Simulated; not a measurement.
**The vacancy V_O in SnO2 (P4_2/mnm) at charge 0**

One charge state (0) of a vacancy in SnO2 (P4_2/mnm), run in a cell of 72 host atoms with 1 O taken out.

Main program and level: unnamed code; plane-wave PAW DFT, r2SCAN; relaxation and single points of a defect supercell.

### Step 1. The structure

The cell holds 71 atoms: 24 Sn and 47 O. Cell: a = 9.516 Å, b = 9.516 Å, c = 9.602 Å, α = 90.0°, β = 90.0°, γ = 90.0°. It derives from SnO2 (space group P4_2/mnm). Nearest the centre at fractional (0.403, 0.597, 0.500): Sn25 at 2.06 Å, Sn61 at 2.07 Å, Sn67 at 2.07 Å, O44 at 2.61 Å, O70 at 2.92 Å, O64 at 2.92 Å, O18 at 2.92 Å, O12 at 2.92 Å.

Screening for the image-charge correction: ε∞ = (4.60, 4.60, 4.91), ε0 = (13.48, 13.48, 10.42), from a response run on this crystal (DFPT, PBEsol) at that run's own cell.

The cell's shortest repeat is 9.5 Å.

### Step 2. Relaxation, r2SCAN

Each atom starts 0.05 Å or so off its site in a random direction: a symmetric start keeps its symmetry, and would miss off-centre moves and Jahn–Teller distortions. Forces are taken at one point at (¼, ¼, ¼).

Contents of q0.relax/input.yaml:

```yaml
crystal:
  lattice:
    - [9.51550307, 0.0, 0.0]
    - [0.0, 9.51550307, 0.0]
    - [0.0, 0.0, 9.60204439]
  atoms:
    - { symbol: Sn, position: [0.25, 0.25, 0.16666667] }
    - { symbol: Sn, position: [0.0, 0.0, 0.0] }
    - { symbol: O, position: [0.09702862, 0.40297138, 0.16666667] }
    - { symbol: O, position: [0.40297138, 0.09702862, 0.16666667] }
    - { symbol: O, position: [0.15297138, 0.15297138, 0.0] }
    - { symbol: O, position: [0.34702862, 0.34702862, 0.0] }
    - { symbol: Sn, position: [0.25, 0.25, 0.5] }
    - { symbol: Sn, position: [0.0, 0.0, 0.33333333] }
    - { symbol: O, position: [0.09702862, 0.40297138, 0.5] }
    - { symbol: O, position: [0.40297138, 0.09702862, 0.5] }
    - { symbol: O, position: [0.15297138, 0.15297138, 0.33333333] }
    - { symbol: O, position: [0.34702862, 0.34702862, 0.33333333] }
    - { symbol: Sn, position: [0.25, 0.25, 0.83333333] }
    - { symbol: Sn, position: [0.0, 0.0, 0.66666667] }
    - { symbol: O, position: [0.09702862, 0.40297138, 0.83333333] }
    - { symbol: O, position: [0.40297138, 0.09702862, 0.83333333] }
    - { symbol: O, position: [0.15297138, 0.15297138, 0.66666667] }
    - { symbol: O, position: [0.34702862, 0.34702862, 0.66666667] }
    - { symbol: Sn, position: [0.25, 0.75, 0.16666667] }
    - { symbol: Sn, position: [0.0, 0.5, 0.0] }
    - { symbol: O, position: [0.09702862, 0.90297138, 0.16666667] }
    - { symbol: O, position: [0.40297138, 0.59702862, 0.16666667] }
    - { symbol: O, position: [0.15297138, 0.65297138, 0.0] }
    - { symbol: O, position: [0.34702862, 0.84702862, 0.0] }
    - { symbol: Sn, position: [0.25, 0.75, 0.5] }
    - { symbol: Sn, position: [0.0, 0.5, 0.33333333] }
    - { symbol: O, position: [0.09702862, 0.90297138, 0.5] }
    - { symbol: O, position: [0.15297138, 0.65297138, 0.33333333] }
    - { symbol: O, position: [0.34702862, 0.84702862, 0.33333333] }
    - { symbol: Sn, position: [0.25, 0.75, 0.83333333] }
    - { symbol: Sn, position: [0.0, 0.5, 0.66666667] }
    - { symbol: O, position: [0.09702862, 0.90297138, 0.83333333] }
    - { symbol: O, position: [0.40297138, 0.59702862, 0.83333333] }
    - { symbol: O, position: [0.15297138, 0.65297138, 0.66666667] }
    - { symbol: O, position: [0.34702862, 0.84702862, 0.66666667] }
    - { symbol: Sn, position: [0.75, 0.25, 0.16666667] }
    - { symbol: Sn, position: [0.5, 0.0, 0.0] }
    - { symbol: O, position: [0.59702862, 0.40297138, 0.16666667] }
    - { symbol: O, position: [0.90297138, 0.09702862, 0.16666667] }
    - { symbol: O, position: [0.65297138, 0.15297138, 0.0] }
    - { symbol: O, position: [0.84702862, 0.34702862, 0.0] }
    - { symbol: Sn, position: [0.75, 0.25, 0.5] }
    - { symbol: Sn, position: [0.5, 0.0, 0.33333333] }
    - { symbol: O, position: [0.59702862, 0.40297138, 0.5] }
    - { symbol: O, position: [0.90297138, 0.09702862, 0.5] }
    - { symbol: O, position: [0.65297138, 0.15297138, 0.33333333] }
    - { symbol: O, position: [0.84702862, 0.34702862, 0.33333333] }
    - { symbol: Sn, position: [0.75, 0.25, 0.83333333] }
    - { symbol: Sn, position: [0.5, 0.0, 0.66666667] }
    - { symbol: O, position: [0.59702862, 0.40297138, 0.83333333] }
    - { symbol: O, position: [0.90297138, 0.09702862, 0.83333333] }
    - { symbol: O, position: [0.65297138, 0.15297138, 0.66666667] }
    - { symbol: O, position: [0.84702862, 0.34702862, 0.66666667] }
    - { symbol: Sn, position: [0.75, 0.75, 0.16666667] }
    - { symbol: Sn, position: [0.5, 0.5, 0.0] }
    - { symbol: O, position: [0.59702862, 0.90297138, 0.16666667] }
    - { symbol: O, position: [0.90297138, 0.59702862, 0.16666667] }
    - { symbol: O, position: [0.65297138, 0.65297138, 0.0] }
    - { symbol: O, position: [0.84702862, 0.84702862, 0.0] }
    - { symbol: Sn, position: [0.75, 0.75, 0.5] }
    - { symbol: Sn, position: [0.5, 0.5, 0.33333333] }
    - { symbol: O, position: [0.59702862, 0.90297138, 0.5] }
    - { symbol: O, position: [0.90297138, 0.59702862, 0.5] }
    - { symbol: O, position: [0.65297138, 0.65297138, 0.33333333] }
    - { symbol: O, position: [0.84702862, 0.84702862, 0.33333333] }
    - { symbol: Sn, position: [0.75, 0.75, 0.83333333] }
    - { symbol: Sn, position: [0.5, 0.5, 0.66666667] }
    - { symbol: O, position: [0.59702862, 0.90297138, 0.83333333] }
    - { symbol: O, position: [0.90297138, 0.59702862, 0.83333333] }
    - { symbol: O, position: [0.65297138, 0.65297138, 0.66666667] }
    - { symbol: O, position: [0.84702862, 0.84702862, 0.66666667] }
  host:
    repeats: [2, 2, 3]
    atoms:
      - { symbol: Sn, position: [0.5, 0.5, 0.5] }
      - { symbol: Sn, position: [0.0, 0.0, 0.0] }
      - { symbol: O, position: [0.19405723, 0.80594277, 0.5] }
      - { symbol: O, position: [0.80594277, 0.19405723, 0.5] }
      - { symbol: O, position: [0.30594277, 0.30594277, 0.0] }
      - { symbol: O, position: [0.69405723, 0.69405723, 0.0] }
basis:
  ecutwfc: 500
  xc_grid: 2
hamiltonian:
  xc: r2scan
  pseudopotentials: { kind: paw, paw: { folder: soft_1 } }
kpoints:
  mp_grid: { grid: [1, 1, 1], shift: [0.25, 0.25, 0.25] }
scf:
  occupations: { method: fixed }
  max_iter: 60
output:
  forces: true
  charged_corrections:
    epsilon: [4.6, 4.6, 4.91]
    static_epsilon: [13.48, 13.48, 10.42]
    defect_position: [0.402971, 0.597029, 0.5]
relax:
  f_tol: 0.02
  max_steps: 80
  random_displacement: { amplitude: 0.05, seed: 6418 }
checkpoint:
  write: "../q0.relax.run"
  compress: false
  write_wavefunctions: true
  write_every: 100000
```

Started as:

```console
$ dft run input.yaml --threads 4 --pin off --max-ram 15073MiB --backend cpu --events-out ev --progress --plain --runs-dir out
```

Numbers of over 12 decimals in the logs are rounded to 6 here.

What it wrote:

```text
[... repeated set-up lines and file paths are left out, and long positions are rounded to six places ...]
Engine: dft, aarch64-unknown-linux-gnu
Pseudopotentials: kind: paw
Pseudopotential: Sn, paw, valence charge 14, recommended cutoff 500 eV (meta_gga), soft_1/Sn.paw
Pseudopotential: O, paw, valence charge 6, recommended cutoff 500 eV (meta_gga), soft_1/O.paw
Functional definition: r2SCAN
  parameter k0 = 0.174
  parameter k1 = 0.065
  parameter a1 = 4.9479
  exchange = r2scan_x(k0 = k0, k1 = k1, a1 = a1)
  correlation = r2scan_c
Crystal: 71 atoms, lattice volume = 869.415 Å³
Basis set: ecut = 500 eV, 22119 PW (Γ), exchange–correlation on 144×144×144 points (8 copies of the dense FFT grid, shifted against one another)
Bands: 380, of which v1, the nominal top of the filled ones, is band 309 counted from 1 (308 counted from 0)
Symmetry: 1 space group operations
k-points: 1
Non-local potential: Sn, projectors of the file, l = 0: 2, l = 1: 2, l = 2: 2, l = 3: 1
Non-local potential: O, projectors of the file, l = 0: 2, l = 1: 2, l = 2: 1
PAW form: soft (Blöchl's): semilocal exchange-correlation on the pseudo side does not see the compensation charge
PAW frozen core: Sn, regenerated for the run's functional (the file was generated under x = pbe(κ = 0.804, μ = 0.219515), c = pbe(β = 0.066725))
PAW frozen core: O, regenerated for the run's functional (the file was generated under x = pbe(κ = 0.804, μ = 0.219515), c = pbe(β = 0.066725))
PAW one-centre angular grid: Sn, 590 points (default); XC on 160 Gauss nodes
PAW one-centre angular grid: O, 302 points (default); XC on 160 Gauss nodes
Initial density: superposition of atomic densities (chi_scale 0.1, normalization cell, long waves kept (reshape's long-wave potential 0.27 eV rms))
Initial wavefunctions: pseudopotential atomic-orbital guess
Functional: x = r2scan, c = r2scan; τ floored in thin density (d = 2e-4 eV/Å³)
SCF iter   1: F=—  HF=-171661.178811 eV  |F-HF|=—  |Δ(HF+E_count)|=         —  Δρ=8.15e-2  dr2=4.64e1  dr2_τ=5.97e0  ethr=3.10e-3  ⟨swp⟩=4.0  Hψ=1208  notcnv=0  defer=69
preconditioner: auto → Resta (q_TF=auto, 2.577 Å⁻¹)  ε∞=3.2  [insulator: Δε(μ)=1.857 eV  Ē_g=21.012 eV  n_scr=250 (ndim 8)  ℏωp=31.3 eV  f_vac=0.000  ε∞_Penn≈3.2]
SCF iter   2: F=—  HF=-171656.930463 eV  |F-HF|=—  |Δ(HF+E_count)|=    4.25e0  Δρ=4.02e-2  dr2=7.67e0  dr2_τ=7.53e-1  ethr=3.10e-3  ⟨swp⟩=2.0  Hψ=607  notcnv=0  defer=65
SCF iter   3: F=—  HF=-171658.441520 eV  |F-HF|=—  |Δ(HF+E_count)|=    1.51e0  Δρ=1.31e-2  dr2=1.20e0  dr2_τ=9.14e-2  ethr=1.24e-3  ⟨swp⟩=3.0  Hψ=628  notcnv=0  defer=68
SCF iter   4: F=—  HF=-171658.546462 eV  |F-HF|=—  |Δ(HF+E_count)|=   1.05e-1  Δρ=2.71e-3  dr2=3.40e-2  dr2_τ=5.22e-3  ethr=1.94e-4  ⟨swp⟩=3.0  Hψ=723  notcnv=0  defer=69
SCF iter   5: F=—  HF=-171658.561450 eV  |F-HF|=—  |Δ(HF+E_count)|=   1.50e-2  Δρ=8.33e-4  dr2=4.06e-3  dr2_τ=5.10e-4  ethr=5.49e-6  ⟨swp⟩=2.0  Hψ=461  notcnv=0  defer=69
SCF iter   6: F=—  HF=-171658.563392 eV  |F-HF|=—  |Δ(HF+E_count)|=   1.94e-3  Δρ=4.36e-4  dr2=1.26e-3  dr2_τ=1.50e-4  ethr=6.56e-7  ⟨swp⟩=2.0  Hψ=507  notcnv=0  defer=69
SCF iter   7: F=—  HF=-171658.563329 eV  |F-HF|=—  |Δ(HF+E_count)|=   6.25e-5  Δρ=7.95e-5  dr2=4.32e-5  dr2_τ=2.68e-6  ethr=2.03e-7  ⟨swp⟩=2.0  Hψ=453  notcnv=0  defer=69
SCF iter   8: F=-171658.563333 eV  HF=-171658.563338 eV  |F-HF|=4.81e-6  |Δ(HF+E_count)|=   8.94e-6  Δρ=3.33e-5  dr2=7.62e-6  dr2_τ=8.84e-7  ethr=1.62e-9  ⟨swp⟩=5.0  Hψ=1223  notcnv=0
SCF 1 converged in 8 iterations: F = -171658.563333 eV  dr2 = 7.62e-6
  greatest PAW one-centre occupation: 0.996 electrons in one spin orbital (limit 2), on the Sn atom at site 13 (counted from 0), in its partial waves of l = 2
relax step   1: F+E_penalty+E_count = -171658.56333344 eV  Δ(F+E_penalty+E_count) = +0.000e0 eV  max|allowed force component| = 2.012e0 eV/Å  Δτ_max = 0.0000 Å  (8 SCF iters, dr2 threshold 1.00e-5 eV, accepted)
[... the SCF cycles and remarks between the steps are left out from here to the last step ...]
relax step   2: F+E_penalty+E_count = -171659.99997336 eV  Δ(F+E_penalty+E_count) = -1.437e0 eV  max|allowed force component| = 6.572e-1 eV/Å  Δτ_max = 0.0996 Å  (7 SCF iters, dr2 threshold 1.00e-4 eV, accepted)
relax step   3: F+E_penalty+E_count = -171660.25490579 eV  Δ(F+E_penalty+E_count) = -2.549e-1 eV  max|allowed force component| = 4.965e-2 eV/Å  Δτ_max = 0.0551 Å  (6 SCF iters, dr2 threshold 2.70e-5 eV, accepted)
SCF iter   1: F=—  HF=-171660.252480 eV  |F-HF|=—  |Δ(HF+E_count)|=         —  Δρ=7.50e-4  dr2=1.86e-3  dr2_τ=3.03e-2  ethr=5.45e-6  ⟨swp⟩=5.0  Hψ=730  notcnv=0  defer=69
SCF iter   2: F=—  HF=-171660.254763 eV  |F-HF|=—  |Δ(HF+E_count)|=   2.28e-3  Δρ=3.68e-4  dr2=4.90e-4  dr2_τ=3.76e-5  ethr=3.00e-7  ⟨swp⟩=2.0  Hψ=723  notcnv=0  defer=69
SCF iter   3: F=—  HF=-171660.254802 eV  |F-HF|=—  |Δ(HF+E_count)|=   3.91e-5  Δρ=1.03e-4  dr2=5.30e-5  dr2_τ=8.75e-6  ethr=7.93e-8  ⟨swp⟩=2.0  Hψ=595  notcnv=0  defer=66
SCF iter   4: F=—  HF=-171660.255899 eV  |F-HF|=—  |Δ(HF+E_count)|=   1.10e-3  Δρ=4.77e-5  dr2=1.38e-5  dr2_τ=1.90e-6  ethr=8.57e-9  ⟨swp⟩=2.0  Hψ=503  notcnv=0  defer=64
SCF iter   5: F=—  HF=-171660.255899 eV  |F-HF|=—  |Δ(HF+E_count)|=   2.36e-7  Δρ=1.48e-5  dr2=1.30e-6  dr2_τ=1.61e-7  ethr=2.24e-9  ⟨swp⟩=2.0  Hψ=500  notcnv=0  defer=64
SCF iter   6: F=—  HF=-171660.255900 eV  |F-HF|=—  |Δ(HF+E_count)|=   5.98e-7  Δρ=5.03e-6  dr2=1.52e-7  dr2_τ=1.75e-8  ethr=2.11e-10  ⟨swp⟩=2.0  Hψ=577  notcnv=0  defer=64
SCF iter   7: F=-171660.255900 eV  HF=-171660.255900 eV  |F-HF|=4.02e-9  |Δ(HF+E_count)|=   6.87e-8  Δρ=2.44e-6  dr2=3.66e-8  dr2_τ=4.19e-9  ethr=1.62e-11  ⟨swp⟩=4.0  Hψ=1144  notcnv=0
SCF 4 converged in 7 iterations: F = -171660.255900 eV  dr2 = 3.66e-8
relax step   4: F+E_penalty+E_count = -171660.25589999 eV  Δ(F+E_penalty+E_count) = -9.942e-4 eV  max|allowed force component| = 7.129e-3 eV/Å  Δτ_max = 0.0087 Å  (7 SCF iters, accepted)
NSCF: frozen V_eff on 1 k-points
the band table was solved once a step of the walk had ended and its energy, with any forces and stress, was formed, with the checks that follow a solve (1651 applications of the Hamiltonian). They found nothing against the state; [...]
iter 1 solved again at ethr=6.05e-12 eV; its pass at ethr=3.10e-3 eV (dr2=3.74e-8 eV) is discarded
SCF iter   1: F=—  HF=-171660.255900 eV  |F-HF|=—  |Δ(HF+E_count)|=         —  Δρ=2.43e-6  dr2=3.66e-8  dr2_τ=4.19e-9  ethr=6.05e-12  ⟨swp⟩=1.0  Hψ=1054  notcnv=0
SCF iter   2: F=-171660.255900 eV  HF=-171660.255900 eV  |F-HF|=3.90e-9  |Δ(HF+E_count)|=   5.50e-9  Δρ=1.07e-6  dr2=6.94e-9  dr2_τ=9.33e-10  ethr=5.92e-12  ⟨swp⟩=4.0  Hψ=1003  notcnv=0
SCF 5 converged in 2 iterations: F = -171660.255900 eV  dr2 = 6.94e-9
NSCF: frozen V_eff on 1 k-points
the band table was solved once a step of the walk had ended and its energy, with any forces and stress, was formed, with the checks that follow a solve (1216 applications of the Hamiltonian). They found nothing against the state; [...]
SCF converged after 2 iterations
Free energy (F): -171660.255900 eV
Harris-Foulkes:  -171660.255900 eV  (|F-HF|=3.90e-9)
Internal energy: -171660.255900 eV  (E = F + TS)
E sigma→0 (E₀):  -171660.255900 eV
Fermi energy:    10.036692 eV
--- Per-component energies (eV) ---
  E_band       = -1984.300660
  E_kinetic    = 12080.958063
  E_local      = -38362.019602  (includes V_loc(G=0)·N_el)
  E_nonlocal   = 5922.129108
  E_hartree    = 17526.932838
  E_xc         = -6082.903271
  E_vxc        = -6807.457613  (∫ρ·V_xc dr)
  E_paw        = -113353.264397  (= ΣΔE_a)
  E_vpaw       = -10298.831772  (= ΣTr[D̂ρ^β])
  E_aug_tail   = 0.014472  (compensation charges beyond the density's cutoff)
  E_vtau       = 427.041421  (kinetic-family band-sum trace: ∫τ·v_τ [+ j·A + Jᵃ·Aᵃ] dr)
  E_ewald      = -49408.249586
  E_core_change = 16.146476  (= ΣΔE_core)
  E_smearing   = -0.000000  (= −TS)
  E_closure    = -0.000000  (closes the sum)
  Σ components = -171660.255900   (vs F -171660.255900, Δ=0.00e0)
--- Forces (eV/Å), atoms counted from 1 ---
  atom   1  Sn    -0.00204330     0.00012384    -0.00254263
  atom   2  Sn     0.00037044     0.00060472    -0.00137602
  [... 15 atoms left out ...]
  atom  18  O     -0.00285983     0.00105217    -0.00232968
  [... 6 atoms left out ...]
  atom  25  Sn    -0.00711858     0.00218076     0.00008300
  [... 2 atoms left out ...]
  atom  28  O      0.00252853    -0.00055234    -0.00030950
  [... 5 atoms left out ...]
  atom  34  O      0.00474162     0.00343540     0.00028034
  atom  35  O     -0.00136429    -0.00080976    -0.00071428
  [... 8 atoms left out ...]
  atom  44  O     -0.00578589     0.00480391    -0.00167726
  [... 16 atoms left out ...]
  atom  61  Sn     0.00224876    -0.00267770    -0.00007043
  [... 2 atoms left out ...]
  atom  64  O     -0.00071247    -0.00112664     0.00409264
  [... 2 atoms left out ...]
  atom  67  Sn     0.00077684    -0.00393060    -0.00073757
  [... 2 atoms left out ...]
  atom  70  O     -0.00370801     0.00049638    -0.00376611
  [... 1 atom left out ...]
  max |Σ_I F_I| component: 7.42e-4 eV/Å
--- Band table (eV) ---
  k-point 0: bands = ["-12.7815", "-12.7612", "-12.7194", "-12.6985", [... 372 left out ...] "20.6376", "20.6945", "20.8105", "20.8459"]
--- Relaxed structure (4 steps of the walk, 4 accepted, 0 SCFs on fresh bases) ---
  F+E_penalty+E_count = -171660.25589999 eV   max|allowed force component| = 7.129e-3 eV/Å
  atoms:
    - { symbol: Sn, position: [0.250118, 0.250228, 0.166265] }
    - { symbol: Sn, position: [-0.000147, 0.000767, -0.000327] }
    [... 15 atoms left out ...]
    - { symbol: O, position: [0.344823, 0.348381, 0.665013] }
    [... 6 atoms left out ...]
    - { symbol: Sn, position: [0.253462, 0.747205, 0.499661] }
    [... 2 atoms left out ...]
    - { symbol: O, position: [0.155880, 0.650329, 0.332847] }
    [... 5 atoms left out ...]
    - { symbol: O, position: [0.156275, 0.649810, 0.666240] }
    - { symbol: O, position: [0.350529, 0.844552, 0.666486] }
    [... 8 atoms left out ...]
    - { symbol: O, position: [0.598196, 0.402608, 0.499676] }
    [... 16 atoms left out ...]
    - { symbol: Sn, position: [0.496484, 0.503974, 0.336498] }
    [... 2 atoms left out ...]
    - { symbol: O, position: [0.652069, 0.656033, 0.334284] }
    [... 2 atoms left out ...]
    - { symbol: Sn, position: [0.496714, 0.504111, 0.662879] }
    [... 2 atoms left out ...]
    - { symbol: O, position: [0.652610, 0.655877, 0.664999] }
    [... 1 atom left out ...]
```

Wall time 2 min (4 threads of Arm Neoverse V2, shared host); peak memory 2.7 GiB; 7.8 min of CPU time.

Step by step:

| step | energy less that of the first step (eV) | largest force component (eV/Å) |
| --- | --- | --- |
| 1 | 0.0000 | 2.0115 |
| 2 | -1.4366 | 0.6572 |
| 3 | -1.6916 | 0.0497 |
| 4 | -1.6926 | 0.0071 |

The atoms that moved most (Å, from the sites as typed, ahead of the random displacement, the mean shift of all atoms taken out):

| atom | dx | dy | dz | length |
| --- | --- | --- | --- | --- |
| Sn61 | -0.038 | 0.036 | 0.034 | 0.062 |
| Sn67 | -0.035 | 0.037 | -0.033 | 0.061 |
| O29 | 0.034 | -0.029 | 0.001 | 0.045 |
| O34 | 0.027 | -0.032 | -0.001 | 0.042 |
| O38 | -0.015 | 0.017 | 0.035 | 0.042 |
| O50 | -0.015 | 0.017 | -0.035 | 0.041 |
| Sn25 | 0.029 | -0.028 | 0.000 | 0.040 |
| O35 | 0.029 | -0.025 | 0.002 | 0.039 |

The largest force component ends at 0.0071 eV/Å, within the tolerance of 0.02 eV/Å. The energy fell by 1.69 eV, counted from the randomly displaced start.

Neighbours of the ideal centre at the end:

| atom | distance (Å) |
| --- | --- |
| Sn67 | 2.006 |
| Sn61 | 2.010 |
| Sn25 | 2.016 |
| O44 | 2.622 |
| O34 | 2.883 |
| O29 | 2.888 |
| O35 | 2.890 |
| O28 | 2.892 |
| O18 | 2.901 |
| O12 | 2.908 |
| O64 | 2.910 |
| O70 | 2.910 |

[end of part 1 of 2]

[Logs are printed without paths, hosts, clocks, repeated set-up lines and the standing remarks that a program may print on its own settings, such as how far it seeks lower states.]

[Hosts, paths, dates, database ids (printed as entryN), source tags and the programs' standing remarks are cut or masked in the printed files.]

[A defect's name tells the site on which it was built; relaxed atoms can leave that site.]

[For some hosts the program warned that the k-mesh of the response run may be too coarse for force constants and the static dielectric constant; such warnings are not shown here.]
